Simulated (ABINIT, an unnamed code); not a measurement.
# K2MgH4 (I4/mmm): one GW calculation in two programs, part 2 of 3

At matched settings, how closely do two programs agree for K2MgH4 (I4/mmm)?

ABINIT 10.8.3 and the unnamed code; LDA and many-body steps on it, plane waves. Known limits of the many-body steps: not at the basis limit.

So far. Step 3 (Screening, 4×4×4 mesh, 118 bands, screening to 141.5 eV): Local fields lower ε∞ by 11 %. Step 4 (ABINIT, norm-conserving, Godby-Needs plasmon pole): The gap on the mesh goes from 2.99 eV to 5.24 eV, a correction of +2.25 eV.

## (6) ABINIT, norm-conserving, contour deformation

This step: G0W0 on LDA, plane waves, norm-conserving pseudopotentials.

run.abi

```
acell 3*1.0 Angstrom
rprim 
  -2.018050000000 2.018050000000 6.796050000000
  2.018050000000 -2.018050000000 6.796050000000
  2.018050000000 2.018050000000 -6.796050000000
ntypat 3
znucl 19 12 1
natom 7
typat 1 1 2 3 3 3 3
xred 
  0.351300000000 0.351300000000 0.000000000000
  0.648700000000 0.648700000000 0.000000000000
  0.000000000000 0.000000000000 0.000000000000
  0.147200000000 0.147200000000 0.000000000000
  0.852800000000 0.852800000000 0.000000000000
  0.500000000000 0.000000000000 0.500000000000
  0.000000000000 0.500000000000 0.500000000000
pp_dirpath "pseudos"
pseudos "K.upf, Mg.upf, H.upf"
ecut 38
ngkpt 4 4 4
nshiftk 1
shiftk 0 0 0
kptopt 1
chksymbreak 0
istwfk *1
occopt 1
irdwfk 1
optdriver 4
nband 118
gwcalctyp 2
ecutsigx 38
symsigma 1
nkptgw 3
kptgw 
  0.0000000000 0.0000000000 0.0000000000
  -0.2500000000 0.2500000000 0.0000000000
  -0.2500000000 0.2500000000 0.2500000000
bdgw 
  15 18
  15 18
  15 18
ecuteps 5.2
irdscr 1
indata_prefix "in"
outdata_prefix "out"
tmpdata_prefix "tmp"
gwmem 00
```

Command:

```sh
$ OMP_NUM_THREADS=1 mpirun -n 4 abinit run.abi > log
```

Log:

```text
.Version 10.8.3 of ABINIT. v10.8.2 released Aug 2026.

 Symmetries : space group I4/m m m (#139); Bravais tI (body-center tetrag.)
[... echo of the input left out ...]
== DATASET  1 ==================================================================
-   mpi_nproc: 4, omp_nthreads: 1 (-1 if OMP is not activated)

--- !DatasetInfo
iteration_state: {dtset: 1, }
dimensions: {natom: 7, nkpt: 13, mband: 118, nsppol: 1, nspinor: 1, nspden: 1, mpw: 8435, }
cutoff_energies: {ecut:  38.0, pawecutdg:  -1.0, }
electrons: {nelect:   3.20000000E+01, charge:   0.00000000E+00, occopt:   1.00000000E+00, tsmear:   1.00000000E-02, }

 SIGMA: Calculation of the GW corrections

 Based on a program developped by R.W. Godby, V. Olevano, G. Onida, and L. Reining.
 Incorporated in ABINIT by V. Olevano, G.-M. Rignanese, and M. Torrent.
.Using double precision arithmetic ; gwpc =  8

[... cell and pseudopotentials left out ...]
--------------------------------------------------------------------------------

 ==== K-mesh for the wavefunctions ====
 Number of points in the irreducible wedge :    13
[... list of points left out ...]
 Together with 16 symmetry operations and time-reversal symmetry
 yields    64 points in the full Brillouin Zone.

 ==== Q-mesh for screening function ====
 Number of points in the irreducible wedge :    13
[... list of points left out ...]
 Together with 16 symmetry operations and time-reversal symmetry
 yields    64 points in the full Brillouin Zone.

 vcoul_init : cutoff-mode = AUXILIARY_FUNCTION
 q-points for optical limit:   1
     1)      0.000010    0.000020    0.000030
 setmesh: FFT mesh size selected  =    45x   45x   45
          total number of points  =        91125

 Number of electrons calculated from density =   32.0000; Expected =   32.0000
[...]
number of plane-waves for wavefunctions          8435
 number of bands                                   118
 number of q-points in IBZ                          13
 number of frequencies                              24
 number of real frequencies                         16
 number of imag frequencies                          8

 matrix elements of self-energy operator (all in [eV])

 Perturbative Calculation

--- !SelfEnergy_ee
iteration_state: {dtset: 1, }
kpoint     : [   0.000,    0.000,    0.000, ]
spin       : 1
KS_gap     :    4.835
QP_gap     :    6.924
Delta_QP_KS:    2.090
data: !SigmaeeData |
     Band     E0 <VxcDFT>   SigX SigC(E0)      Z dSigC/dE  Sig(E)    E-E0       E
       15   0.565 -10.032 -13.415   1.799   0.745  -0.342 -11.212  -1.180  -0.615
       15   0.000   0.000   0.000  -0.003   0.000   0.000  -0.002  -0.002  -0.002
       16   1.444 -10.792 -13.960   1.703   0.755  -0.324 -11.898  -1.106   0.338
[...]
--- !SelfEnergy_ee
iteration_state: {dtset: 1, }
kpoint     : [  -0.250,    0.250,    0.000, ]
spin       : 1
KS_gap     :    3.675
QP_gap     :    5.959
Delta_QP_KS:    2.284
data: !SigmaeeData |
     Band     E0 <VxcDFT>   SigX SigC(E0)      Z dSigC/dE  Sig(E)    E-E0       E
[...]
--- !SelfEnergy_ee
iteration_state: {dtset: 1, }
kpoint     : [  -0.250,    0.250,    0.250, ]
spin       : 1
KS_gap     :    3.375
QP_gap     :    5.626
Delta_QP_KS:    2.252
data: !SigmaeeData |
     Band     E0 <VxcDFT>   SigX SigC(E0)      Z dSigC/dE  Sig(E)    E-E0       E
[...]
18   5.705  -8.311  -3.891  -3.134   0.792  -0.263  -7.293   1.018   6.723
       18   0.000   0.000   0.000   0.002   0.000   0.000   0.002   0.002   0.002

== END DATASET(S) ==============================================================
================================================================================

 -outvars: echo values of variables after computation  --------
           etotal      0.0000000000E+00
            nband         118
             nkpt          13
          spgroup         139
 [... the other variables as echoed above ...]

 Calculation completed.
```

This step gave:

| Quantity | Value |
| --- | --- |
| G0W0 gap on the points computed | 5.194 eV |
| starting gap on the mesh | 2.994 eV |
| k of the valence top | 0, 0, 0 |
| k of the conduction bottom | -0.25, 0.25, 0 |
| Z at the valence top | 0.755 |
| Z at the conduction bottom | 0.809 |
| least direct G0W0 gap on the computed points | 5.626 eV |

Against G0W0 in ABINIT (4×4×4 mesh, 118 bands, screening to 141.5 eV, Godby-Needs plasmon pole), the gap moves by −0.047 eV.

## (7) the unnamed code, norm-conserving, Godby-Needs plasmon pole

This step: unnamed code; G0W0 on LDA, plane waves, norm-conserving pseudopotentials.

Now the one-shot GW correction: screening in the RPA, then the self-energy of the levels asked for.

input.yaml

```yaml
crystal:
  lattice:
    - [-2.01805, 2.01805, 6.79605]
    - [2.01805, -2.01805, 6.79605]
    - [2.01805, 2.01805, -6.79605]
  atoms:
    - { symbol: K, position: [0.3513, 0.3513, 0.0] }
    - { symbol: K, position: [0.6487, 0.6487, 0.0] }
    - { symbol: Mg, position: [0.0, 0.0, 0.0] }
    - { symbol: H, position: [0.1472, 0.1472, 0.0] }
    - { symbol: H, position: [0.8528, 0.8528, 0.0] }
    - { symbol: H, position: [0.5, 0.0, 0.5] }
    - { symbol: H, position: [0.0, 0.5, 0.5] }
kpoints:
  mp_grid: { grid: [4, 4, 4] }
hamiltonian:
  xc: lda
  pseudopotentials: { kind: nc, accuracy: standard }
scf:
  occupations: { method: fixed }
gw:
  n_empty_bands: 102
  ecut_chi: 141.5
  qp_bands: [v2, c2]
  qp_kpoints: [[0.0, 0.0, 0.0], [-0.25, 0.25, 0.0], [-0.25, 0.25, 0.25]]
  screening: { model: godby_needs }
  pair_densities: pseudo
  plasmon_pole_fit_frequency: 19.9637
basis:
  ecutwfc: 1034.03
```

Command:

```sh
$ dft run input.yaml --threads 4 --pin off --max-ram 14745MiB --backend cpu --events-out ev --progress --plain --runs-dir out
```

Log:

```text
Warning: basis.ecutwfc = 1034.03 eV is below the records' recommended 1142.878222 eV, and the density's cutoff is lower with it unless basis.ecutrho_ratio is high enough to keep the records' density cutoff: compare with a run at a higher cutoff
Engine: dft, aarch64-unknown-linux-gnu
Pseudopotentials: kind: nc
Pseudopotential: K, nc, valence charge 9, recommended cutoff 979.609905 eV (normal), K.nc.paw (PseudoDojo's, or run here from an input of PseudoDojo's; its table is named by hamiltonian.pseudopotentials.accuracy)
Pseudopotential: Mg, nc, valence charge 10, recommended cutoff 1142.878222 eV (normal), Mg.nc.paw (PseudoDojo's, or run here from an input of PseudoDojo's; its table is named by hamiltonian.pseudopotentials.accuracy)
Pseudopotential: H, nc, valence charge 1, recommended cutoff 1006.821291 eV (normal), H.nc.paw (PseudoDojo's, or run here from an input of PseudoDojo's; its table is named by hamiltonian.pseudopotentials.accuracy)
Functional definition: SPW92
  exchange = slater_x
  correlation = pw_c
Crystal: 7 atoms, lattice volume = 110.708 Å³
Basis set: ecut = 1034.03 eV, 8435 PW (Γ)
Bands: 23, of which v1, the nominal top of the filled ones, is band 16 counted from 1 (15 counted from 0)
Symmetry: 16 space group operations
Space group: I4/mmm (ITA 139), of the structure as read, at distance tolerance 4.8e-5 Å
k-points: 13 of 64
Non-local potential: K, projectors of the file, l = 0: 2, l = 1: 2, l = 2: 2
Non-local potential: Mg, projectors of the file, l = 0: 2, l = 1: 2
Non-local potential: H, projectors of the file, l = 0: 2, l = 1: 1
Initial density: superposition of atomic densities (chi_scale 0.1, normalization cell, long waves kept (reshape's long-wave potential 0.17 eV rms))
Initial wavefunctions: pseudopotential atomic-orbital guess
Functional: x = slater, c = lda
SCF iter   1: F=—  HF=-3307.387754 eV  |F-HF|=—  |Δ(HF+E_count)|=         —  Δρ=5.60e-2  dr2=3.58e0  ethr=3.10e-3  ⟨swp⟩=6.2  Hψ=1347  notcnv=0  defer=53
preconditioner: auto → Resta (q_TF=auto, 2.218 Å⁻¹)  ε∞=2.3  [insulator: Δε(μ)=3.934 eV  Ē_g=14.030 eV  n_scr=24 (ndim 8)  ℏωp=15.8 eV  f_vac=0.000  ε∞_Penn≈2.3]
SCF iter   2: F=—  HF=-3306.230038 eV  |F-HF|=—  |Δ(HF+E_count)|=    1.16e0  Δρ=2.12e-2  dr2=6.44e-1  ethr=3.10e-3  ⟨swp⟩=3.0  Hψ=505  notcnv=0  defer=63
SCF iter   3: F=—  HF=-3306.000941 eV  |F-HF|=—  |Δ(HF+E_count)|=   2.29e-1  Δρ=4.14e-3  dr2=9.23e-3  ethr=2.01e-3  ⟨swp⟩=2.9  Hψ=369  notcnv=0  defer=62
SCF iter   4: F=—  HF=-3306.005787 eV  |F-HF|=—  |Δ(HF+E_count)|=   4.85e-3  Δρ=5.53e-4  dr2=2.83e-4  ethr=2.89e-5  ⟨swp⟩=4.6  Hψ=657  notcnv=0  defer=65
SCF iter   5: F=—  HF=-3306.005823 eV  |F-HF|=—  |Δ(HF+E_count)|=   3.57e-5  Δρ=1.37e-4  dr2=1.50e-5  ethr=8.85e-7  ⟨swp⟩=2.0  Hψ=440  notcnv=0  defer=64
SCF iter   6: F=—  HF=-3306.005834 eV  |F-HF|=—  |Δ(HF+E_count)|=   1.17e-5  Δρ=2.18e-5  dr2=5.16e-7  ethr=4.68e-8  ⟨swp⟩=2.8  Hψ=430  notcnv=0  defer=63
SCF iter   7: F=-3306.005834 eV  HF=-3306.005835 eV  |F-HF|=1.24e-8  |Δ(HF+E_count)|=   2.29e-7  Δρ=5.49e-6  dr2=2.67e-8  ethr=3.13e-10  ⟨swp⟩=18.4  Hψ=2759  notcnv=0
SCF 1 converged in 7 iterations: F = -3306.005834 eV  dr2 = 2.67e-8
NSCF: frozen V_eff on 13 k-points
G₀W₀ screening: q 1/13
[... further progress lines ...]
NSCF: frozen V_eff on 1 k-points
NSCF: frozen V_eff on 1 k-points
SCF converged after 7 iterations
Free energy (F): -3306.005834 eV
Harris-Foulkes:  -3306.005835 eV  (|F-HF|=1.24e-8)
Internal energy: -3306.005834 eV  (E = F + TS)
E sigma→0 (E₀):  -3306.005834 eV
Fermi energy:    2.430708 eV
--- Per-component energies (eV) ---
  E_band       = -595.498818
  E_kinetic    = 1536.516424
  E_local      = -3342.101926  (includes V_loc(G=0)·N_el)
  E_nonlocal   = -270.506562
  E_hartree    = 1061.979461
  E_xc         = -584.803088
  E_vxc        = -643.368058  (∫ρ·V_xc dr)
  E_ewald      = -1707.090144
  E_smearing   = -0.000000  (= −TS)
  E_closure    = -0.000000  (closes the sum)
  Σ components = -3306.005834   (vs F -3306.005834, Δ=0.00e0)
--- Band table (eV; the first three rows and the last of 13) ---
  k-point 0: bands = [... 12 lower, -2.4047, 0.6000, 1.5518, 2.4307, 7.2653, 7.4842, 7.8674, 7.8674, ... 3 higher]
  k-point 1: bands = [... 12 lower, -1.4174, 1.0794, 1.3243, 1.7496, 5.4243, 7.1612, 7.3263, 8.4789, ... 3 higher]
  k-point 2: bands = [... 12 lower, 0.4275, 0.6074, 0.6087, 1.0357, 6.2037, 6.9791, 7.0016, 7.0814, ... 3 higher]
  k-point 12: bands = [... 12 lower, -2.1607, -0.0901, 1.9372, 2.4106, 7.2052, 7.8837, 7.8837, 8.3234, ... 3 higher]
--- G₀W₀: ω_p = 19.9637 eV, 64 q-points, 102 empty bands' worth ---
  eigenvalues of the whole cell's RPA ε∞ on this k-mesh (on a slab, of 1 + 4πα/V) = 3.1178, 3.2111, 3.2111; static W/v taken at q = 0 is 0.312171
  GN-PPA: 3156988/11505111 pairs with Re ω̃² < 0 across q-mesh
  bands read: the sum over 118 bands ends inside a degenerate multiplet in 1 slot, whose members it reads at an even weight; the widest, k=7: bands 118 to 119 (counted from 1) at 1/2 each
    ik  band        ε_KS         Σx   Σc(E_QP)       V_xc       Z   E_QP_lin       E_QP  E_QP is
     0    15      1.5518   -13.4934     2.1182   -10.0316  0.7877     0.1919     0.2082  root
     0    16      2.4307   -14.0378     2.0790   -10.7923  0.7819     1.2525     1.2642  root
     0    17      7.2653    -4.2115    -3.4771    -8.6902  0.8168     8.2752     8.2669  root
     0    18      7.4842    -3.4121    -3.7381    -8.6621  0.8276     9.0181     8.9961  root
     1    15      1.3243   -14.2500     2.3903   -10.6458  0.7761     0.0951     0.1105  root
     1    16      1.7496   -13.8715     2.1592   -10.3703  0.7856     0.3911     0.4076  root
     1    17      5.4243    -4.0508    -3.2904    -8.4087  0.8280     6.5009     6.4919  root
     1    18      7.1612    -3.3457    -3.6182    -8.1319  0.8262     8.3434     8.3293  root
    10    15      1.1712   -14.2754     2.3629   -10.4617  0.7835    -0.3005    -0.2796  root
    10    16      2.2446   -13.6776     1.9808   -10.4056  0.7880     0.9397     0.9534  root
    10    17      5.6191    -3.4730    -3.3417    -7.8886  0.8318     6.7023     6.6929  root
    10    18      6.6914    -3.8910    -3.3973    -8.3109  0.8230     7.7233     7.7141  root
```

Wall time 80 s (4 threads); peak memory 1.2 GiB; 5 min of CPU time.

The column dr2 measures how far the density is from self-consistency, as an energy; F and HF (Harris–Foulkes) agree once it is small.

Numbers from this step:

* G0W0 gap on the points computed: 5.228 eV
* starting gap on the mesh: 2.994 eV
* Z at the valence top: 0.7819
* Z at the conduction bottom: 0.8280
* k of the valence top: 0, 0, 0
* k of the conduction bottom: 0, 0, 0.25
* gap by the linearised equation: 5.248 eV

Against G0W0 in ABINIT (4×4×4 mesh, 118 bands, screening to 141.5 eV, Godby-Needs plasmon pole), the gap moves by −0.013 eV.

(Continued in part 3 of 3.)

[Paths, hosts, dates, memory and timing lines, banners, echoed tables and standing remarks are left out of the program output.]

[Logs are printed without paths, hosts, clocks, repeated set-up lines and the standing remarks that a program may print on its own settings, such as how far it seeks lower states.]

[Runs of the session that timed out or met a known fault of the program may be left out.]

[Hosts, paths, dates, database ids (printed as entryN), source tags and the programs' standing remarks are cut or masked in the printed files.]

[G0W0 gaps are taken among the corrected bands and points alone; a level outside them can change the order at an edge.]

[Where the unnamed code stands beside ABINIT at settings called matched, ABINIT's density can come from a denser mesh and the files from another edition; pairs whose starting gaps differed by over 0.03 eV were left out, so agreement reads better than it is.]
